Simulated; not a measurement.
# AlNi (Pm-3m): stress along the axis against strain, fitted and tested on a withheld row

The database entry behind the starting cell differs from later determinations by our own check (about 0.2 % short), so it need not match the best structure at ambient conditions.

System: AlNi (Pm-3m), 1 Al and 1 Ni in the cell. From the study “AlNi (Pm-3m): modes against uniaxial strain along [110]”.

Method: DFT PBEsol, scalar-relativistic, plane waves, PAW; PAW set soft_1. Settings shared by all rows: cutoff 420 eV. The runs are without spin polarisation, although the cell has an odd electron count. The PAW files were made for PBE; the program adapts parts of them to the functional of the run, but their partial waves stay those of PBE, an approximation that was not tested in this session. Only the zone centre was solved, so an instability at another wavevector cannot show here.

Stress is positive in compression; energies are extrapolated to zero smearing, and E0 is that at rest; the edges not held and the atoms are relaxed in each cell; all runs use 16×16×16 k points and Methfessel-Paxton smearing of 0.2 eV.

The table, with one value held back:

| strain (%) | stress along the axis (GPa) |
| --- | --- |
| -4 | 8.20 |
| -3 | 6.36 |
| -2 | 4.38 |
| -1 | 2.26 |
| 0 | -0.01 |
| 1 | -2.29 |
| 2 | ? |
| 3 | -6.53 |
| 4 | -8.43 |

Q: Fit the rows given and predict the stress along the axis at strain = 2 %.

**Law.** Hooke's law makes the stress proportional to the strain at first, and higher-order elasticity bends the line, so a cubic is fitted; stress is positive in compression. In symbols, σ = c0 + c1 x + c2 x² + c3 x³, x in %, with stress along the axis in GPa.

**Fit.** Least squares on 8 rows gives c0 = -0.012836, c1 = -2.2559, c2 = -0.0067777 and c3 = 0.011202.

| strain (%) | computed | fit | computed − fit |
| --- | --- | --- | --- |
| -4 | 8.20 | 8.185 | 0.015 |
| -3 | 6.36 | 6.391 | -0.031 |
| -2 | 4.38 | 4.382 | -0.002 |
| -1 | 2.26 | 2.225 | 0.035 |
| 0 | -0.01 | -0.013 | 0.003 |
| 1 | -2.29 | -2.264 | -0.026 |
| 3 | -6.53 | -6.539 | 0.009 |
| 4 | -8.43 | -8.428 | -0.002 |

The slope at zero strain gives a Young’s modulus of −100 c1 = 226 GPa along [110].

**Prediction.** At strain = 2 % the law predicts -4.462 GPa. The computed value is -4.48 GPa, 0.018 below the prediction (0.4 % of it). The row lies between fitted rows, so this is an interpolation. The miss is about equal to the rms residual of the fit, 0.020.

Measured cost of this study's runs, whether or not they are used above (PBEsol, AlNi, 2 atoms, cutoff 420 eV), all on 4 threads of Intel Xeon Platinum 8488C (Sapphire Rapids), shared host:

| run | k-mesh | runs | wall time |
| --- | --- | --- | --- |
| cell relaxation | 14×14×14 | 1 | 3.1 s |
| cell relaxation | 16×16×16 | 9 | 2.6 to 14 s each |
| DFPT phonons | 16×16×16 | 9 | 9.4 to 37 s each |

[Hosts, paths, dates, database ids (printed as entryN), source tags and the programs' standing remarks are cut or masked in the printed files.]
